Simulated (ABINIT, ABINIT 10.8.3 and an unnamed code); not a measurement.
**P2Ir (P2_1/c): one GW calculation in two programs**

At matched settings, how closely do two programs agree for P2Ir (P2_1/c)?

Program: ABINIT 10.8.3 and the unnamed code. Level of theory: LDA and many-body steps on it, plane waves. Results are calculated unless marked as measured.

This is a report of a sequence of runs, with most program output left out.

## (1) The structure

Symmetry: P2_1/c, No. 14, monoclinic system. Conventional cell: a = 5.772 Å, b = 5.807 Å, c = 5.872 Å, α = 90.00°, β = 111.25°, γ = 90.00°. P has 1 P at 2.22 Å and 3 Ir at 2.41 to 2.42 Å nearest. P has 1 P at 2.22 Å and 3 Ir at 2.33 to 2.35 Å nearest. Nearest to Ir lie 6 P at 2.33 to 2.42 Å. Farther neighbours are not listed.

Structure file:

```cif
data_structure
_symmetry_space_group_name_H-M 'P 1'
_symmetry_Int_Tables_number 1
_cell_length_a 5.7723
_cell_length_b 5.8067
_cell_length_c 5.8725
_cell_angle_alpha 90.000
_cell_angle_beta 111.251
_cell_angle_gamma 90.000
_cell_volume 183.45
loop_
_atom_site_label
_atom_site_type_symbol
_atom_site_fract_x
_atom_site_fract_y
_atom_site_fract_z
_atom_site_occupancy
P1 P 0.15801 0.88188 0.87029 1
P2 P 0.84199 0.38188 0.62971 1
P3 P 0.84199 0.11812 0.12971 1
P4 P 0.15801 0.61812 0.37029 1
P5 P 0.33432 0.37721 0.18855 1
P6 P 0.66568 0.87721 0.31145 1
P7 P 0.66568 0.62279 0.81145 1
P8 P 0.33432 0.12279 0.68855 1
Ir9 Ir 0.27187 0.49883 0.79158 1
Ir10 Ir 0.72813 0.99883 0.70842 1
Ir11 Ir 0.72813 0.50117 0.20842 1
Ir12 Ir 0.27187 0.00117 0.29158 1
```

The cell and positions are those that the Materials Project relaxed with its own functionals (PBE, PBE+U or r2SCAN), kept fixed. Spin-orbit coupling is left out unless a step names it.

## (2) Empty states on the mesh, 2×2×2 mesh, 661 bands

This step: ABINIT 10.8.3; DFT, LDA, plane waves, norm-conserving pseudopotentials.

The sums over transitions need many empty states on a uniform mesh; this step solves for them.

Input file run.abi:

```
acell 3*1.0 Angstrom
rprim 
  5.772335097500 0.000000000000 -0.000000000000
  0.000000000000 5.806731510000 0.000000000000
  -2.128499726500 0.000000000000 5.473140883600
ntypat 2
znucl 15 77
natom 12
typat 1 1 1 1 1 1 1 1 2 2 2 2
xred 
  0.158006700000 0.881881860000 0.870287720000
  0.841993300000 0.381881860000 0.629712280000
  0.841993300000 0.118118140000 0.129712280000
  0.158006700000 0.618118140000 0.370287720000
  0.334322990000 0.377205270000 0.188546390000
  0.665677010000 0.877205270000 0.311453610000
  0.665677010000 0.622794730000 0.811453610000
  0.334322990000 0.122794730000 0.688546390000
  0.271866410000 0.498830410000 0.791578690000
  0.728133590000 0.998830410000 0.708421310000
  0.728133590000 0.501169590000 0.208421310000
  0.271866410000 0.001169590000 0.291578690000
pp_dirpath "pseudos"
pseudos "P.upf, Ir.upf"
ecut 24
ngkpt 2 2 2
nshiftk 1
shiftk 0 0 0
kptopt 1
chksymbreak 0
iscf -2
irdden 1
istwfk *1
nband 661
nbdbuf 60
tolwfr 1e-09
nstep 60
prtvol 0
indata_prefix "in"
outdata_prefix "out"
tmpdata_prefix "tmp"
```

Command:

```bash
OMP_NUM_THREADS=2 mpirun -n 8 abinit run.abi > log
```

This step gave:

| Property | Result |
| --- | --- |
| gap | 0.6207 eV |
| k of the valence top | 0.5, 0.5, 0.5 |
| k of the conduction bottom | 0, 0, 0 |
| least direct gap | 1.526 eV |
| k points computed | 8 |
| lowest point of the top converged band, above the valence top | 105.8689 eV |

On this mesh the gap is 0.621 eV.

The density comes from a self-consistent run that is not shown.

## (3) Screening, 2×2×2 mesh, 277 bands, screening to 141.5 eV

The RPA dielectric matrix is built and inverted for each q.

This step: RPA screening on LDA, plane waves, norm-conserving pseudopotentials.

Edit run.abi of step 2 so:

```diff
@@ -30,10 +30,11 @@
 chksymbreak 0
-iscf -2
-irdden 1
 istwfk *1
-nband 661
-nbdbuf 60
-tolwfr 1e-09
-nstep 60
-prtvol 0
+occopt 1
+irdwfk 1
+optdriver 3
+nband 277
+ecuteps 5.2
+inclvkb 2
+awtr 1
+symchi 1
 indata_prefix "in"
```

Command:

```bash
OMP_NUM_THREADS=1 mpirun -n 16 abinit run.abi > log
```

Numbers from this step:

- ε∞ with local fields, on this mesh, along the program's q direction: 18.81
- the same without local fields: 20.04
- plasma frequency: 28.49 eV
- plane waves in the screening matrix: 701

Local fields lower ε∞ by 6 %. On a Γ-centred mesh this coarse the value itself is usually too large, while a short band sum pulls it down.

## (4) ABINIT, norm-conserving, Godby-Needs plasmon pole

The self-energy is evaluated for the states that the input lists, and the levels follow from it, in one-shot runs by the linearised quasiparticle equation.

This step: G0W0 on LDA, plane waves, norm-conserving pseudopotentials.

Edit run.abi of step 3 so:

```diff
@@ -33,8 +33,19 @@
 irdwfk 1
-optdriver 3
+optdriver 4
 nband 277
+gwcalctyp 0
+ecutsigx 24
+symsigma 1
+nkptgw 3
+kptgw 
+  0.5000000000 0.5000000000 0.5000000000
+  0.0000000000 0.0000000000 0.0000000000
+  0.0000000000 0.5000000000 0.5000000000
+bdgw 
+  53 56
+  53 56
+  53 56
 ecuteps 5.2
-inclvkb 2
-awtr 1
-symchi 1
+irdscr 1
+ppmodel 1
 indata_prefix "in"
```

This step gave:

```
G0W0 gap on the points computed              : 1.366 eV
starting gap on the mesh                     : 0.6207 eV
k of the valence top                         : 0, 0.5, 0.5
k of the conduction bottom                   : 0, 0, 0
Z at the valence top                         : 0.8
Z at the conduction bottom                   : 0.795
least direct G0W0 gap on the computed points : 2.152 eV
```

The gap on the mesh goes from 0.62 eV to 1.37 eV, a correction of +0.75 eV.

## (5) the unnamed code, norm-conserving, Godby-Needs plasmon pole

This step: unnamed code; G0W0 on LDA, plane waves, norm-conserving pseudopotentials.

Now the one-shot GW correction: screening in the RPA, then the self-energy of the levels asked for.

Input file input.yaml:

```yaml
crystal:
  lattice:
    - [5.7723350975, 0.0, 0.0]
    - [0.0, 5.80673151, 0.0]
    - [-2.1284997265, 0.0, 5.4731408836]
  atoms:
    - { symbol: P, position: [0.1580067, 0.88188186, 0.87028772] }
    - { symbol: P, position: [0.8419933, 0.38188186, 0.62971228] }
    - { symbol: P, position: [0.8419933, 0.11811814, 0.12971228] }
    - { symbol: P, position: [0.1580067, 0.61811814, 0.37028772] }
    - { symbol: P, position: [0.33432299, 0.37720527, 0.18854639] }
    - { symbol: P, position: [0.66567701, 0.87720527, 0.31145361] }
    - { symbol: P, position: [0.66567701, 0.62279473, 0.81145361] }
    - { symbol: P, position: [0.33432299, 0.12279473, 0.68854639] }
    - { symbol: Ir, position: [0.27186641, 0.49883041, 0.79157869] }
    - { symbol: Ir, position: [0.72813359, 0.99883041, 0.70842131] }
    - { symbol: Ir, position: [0.72813359, 0.50116959, 0.20842131] }
    - { symbol: Ir, position: [0.27186641, 0.00116959, 0.29157869] }
kpoints:
  mp_grid: { grid: [2, 2, 2] }
hamiltonian:
  xc: lda
  pseudopotentials: { kind: nc, accuracy: standard }
scf:
  occupations: { method: fixed }
gw:
  n_empty_bands: 223
  ecut_chi: 141.5
  qp_bands: [v2, c2]
  qp_kpoints: [[0.5, 0.5, 0.5], [0.0, 0.0, 0.0], [0.0, 0.5, 0.5]]
  screening: { model: godby_needs }
  pair_densities: pseudo
  plasmon_pole_fit_frequency: 28.4911
basis:
  ecutwfc: 653.07
```

Command:

```bash
dft run input.yaml --threads 16 --pin off --max-ram 29491MiB --backend cpu --events-out ev --progress --plain --runs-dir out
```

Wall time 17 s (16 threads); peak memory 2.6 GiB.

This step gave:

```yaml
g0w0_gap_on_the_points_computed: 1.370 eV
starting_gap_on_the_mesh: 0.6081 eV
z_at_the_valence_top: 0.7947
z_at_the_conduction_bottom: 0.7906
k_of_the_valence_top: 0, -0.5, -0.5
k_of_the_conduction_bottom: 0, 0, 0
gap_by_the_linearised_equation: 1.371 eV
```

Against G0W0 in ABINIT (2×2×2 mesh, 277 bands, screening to 141.5 eV, Godby-Needs plasmon pole), the gap moves by +0.004 eV.

## (6) the unnamed code, PAW, contour deformation

This step: G0W0 on LDA, plane waves, PAW.

Edit input.yaml of step 5 so:

```diff
@@ -22,3 +22,2 @@
   xc: lda
-  pseudopotentials: { kind: nc, accuracy: standard }
 scf:
@@ -30,6 +29,2 @@
   qp_kpoints: [[0.5, 0.5, 0.5], [0.0, 0.0, 0.0], [0.0, 0.5, 0.5]]
-  screening: { model: godby_needs }
-  pair_densities: pseudo
-  plasmon_pole_fit_frequency: 28.4911
-basis:
-  ecutwfc: 653.07
+  screening: { model: contour_deformation }
```

The job ended after 26 s (16 threads; peak memory 1.8 GiB).

Numbers from this step:

```yaml
g0w0_gap_on_the_points_computed: 1.194 eV
starting_gap_on_the_mesh: 0.6036 eV
z_at_the_valence_top: 0.7783
z_at_the_conduction_bottom: 0.7637
k_of_the_valence_top: -0.5, -0.5, -0.5
k_of_the_conduction_bottom: 0, 0, 0
gap_by_the_linearised_equation: 1.202 eV
```

Against G0W0 in ABINIT (2×2×2 mesh, 277 bands, screening to 141.5 eV, Godby-Needs plasmon pole), the gap moves by −0.172 eV.

## (7) the unnamed code, norm-conserving, contour deformation

This step: G0W0 on LDA, plane waves, norm-conserving pseudopotentials.

Edit input.yaml of step 6 so:

```diff
@@ -22,2 +22,3 @@
   xc: lda
+  pseudopotentials: { kind: nc, accuracy: standard }
 scf:
@@ -30 +31,4 @@
   screening: { model: contour_deformation }
+  pair_densities: pseudo
+basis:
+  ecutwfc: 653.07
```

Wall time 26 s (16 threads); peak memory 2.6 GiB.

This step gave:

| Item | Value |
| --- | --- |
| G0W0 gap on the points computed | 1.319 eV |
| starting gap on the mesh | 0.6081 eV |
| k of the valence top | 0, -0.5, -0.5 |
| k of the conduction bottom | 0, 0, 0 |
| gap by the linearised equation | 1.323 eV |

Against G0W0 in the unnamed code (2×2×2 mesh, 277 bands, screening to 141.5 eV, contour deformation), the gap moves by +0.124 eV.

## (8) The runs together

Times are wall times on the hardware named with each run, good to a factor of about two.

```csv
run,mesh,bands,screening cutoff (eV),DFT gap (eV),gap on the mesh (eV),direct (eV),ε∞ used,time
"ABINIT, norm-conserving, Godby-Needs plasmon pole",2×2×2,277,141.5,0.621,1.366,2.152,18.81,-
"unnamed code, norm-conserving, Godby-Needs plasmon pole",2×2×2,277,141.5,0.608,1.370,-,19.39,17 s
"unnamed code, PAW, contour deformation",2×2×2,277,141.5,0.604,1.194,-,19.43,26 s
"unnamed code, norm-conserving, contour deformation",2×2×2,277,141.5,0.608,1.319,-,19.39,26 s
```

## (9) What came out

```yaml
abinit_norm_conserving_godby_needs_plasmon_pole: 1.366 eV
dft_norm_conserving_godby_needs_plasmon_pole: 1.370 eV
dft_paw_contour_deformation: 1.194 eV
dft_norm_conserving_contour_deformation: 1.319 eV
known_limits: not at the basis limit; no spin polarisation; d states lean on the start; no spin-orbit coupling; coarse k mesh
```

**Reading.** The unnamed code, norm-conserving, Godby-Needs plasmon pole lies +0.004 eV from ABINIT, norm-conserving, Godby-Needs plasmon pole; the starts differ by −0.013 eV and the shifts by +0.017 eV. The unnamed code, PAW, contour deformation lies −0.172 eV from ABINIT, norm-conserving, Godby-Needs plasmon pole; the starts differ by −0.017 eV and the shifts by −0.155 eV. The unnamed code solves the quasiparticle equation for its root while ABINIT linearises it; linearised, the unnamed code gives 1.202 eV, −0.164 eV from ABINIT. The unnamed code, norm-conserving, contour deformation lies −0.047 eV from ABINIT, norm-conserving, Godby-Needs plasmon pole; the starts differ by −0.013 eV and the shifts by −0.035 eV. The unnamed code solves the quasiparticle equation for its root while ABINIT linearises it; linearised, the unnamed code gives 1.323 eV, −0.043 eV from ABINIT. Rows with PAW differ in potentials and in the treatment of core-valence exchange; only pairs with norm-conserving files and the same frequency model test the programs themselves. The unnamed code builds its density on the GW mesh itself and its time holds the whole chain; ABINIT read a density from a denser mesh. Bands and cutoff are finite, so the gap is not at the basis limit. The miss can reach some tenths of an eV and take either sign; the mesh is an error of its own. In the G0W0 runs levels were corrected at 3 k points alone, so a gap called «on the mesh» is the least over those, and an edge elsewhere would be missed. The 2×2×2 mesh is coarse for this cell (its supercell is 12 Å along the shortest edge). The RPA ε∞ on it, from the LDA start, is 17.46, 19.29 and 21.43; such meshes misread the long-range screening, most where the gap is narrow. The runs have no spin polarisation. For a closed low-spin shell that is the natural state; where a d or f shell is open it is a constraint, and the gap is then not the crystal's own. With d states at the gap, one-shot GW leans hard on its start. The many-body steps are scalar-relativistic: spin-orbit coupling is not in them.

[Paths, hosts, dates, memory and timing lines, banners, echoed tables and standing remarks are left out of the program output.]

[Logs are printed without paths, hosts, clocks, repeated set-up lines and the standing remarks that a program may print on its own settings, such as how far it seeks lower states.]

[Runs of the session that timed out or met a known fault of the program may be left out.]

[Hosts, paths, dates, database ids (printed as entryN), source tags and the programs' standing remarks are cut or masked in the printed files.]

[G0W0 gaps are taken among the corrected bands and points alone; a level outside them can change the order at an edge.]

[Where the unnamed code stands beside ABINIT at settings called matched, ABINIT's density can come from a denser mesh and the files from another edition; pairs whose starting gaps differed by over 0.03 eV were left out, so agreement reads better than it is.]
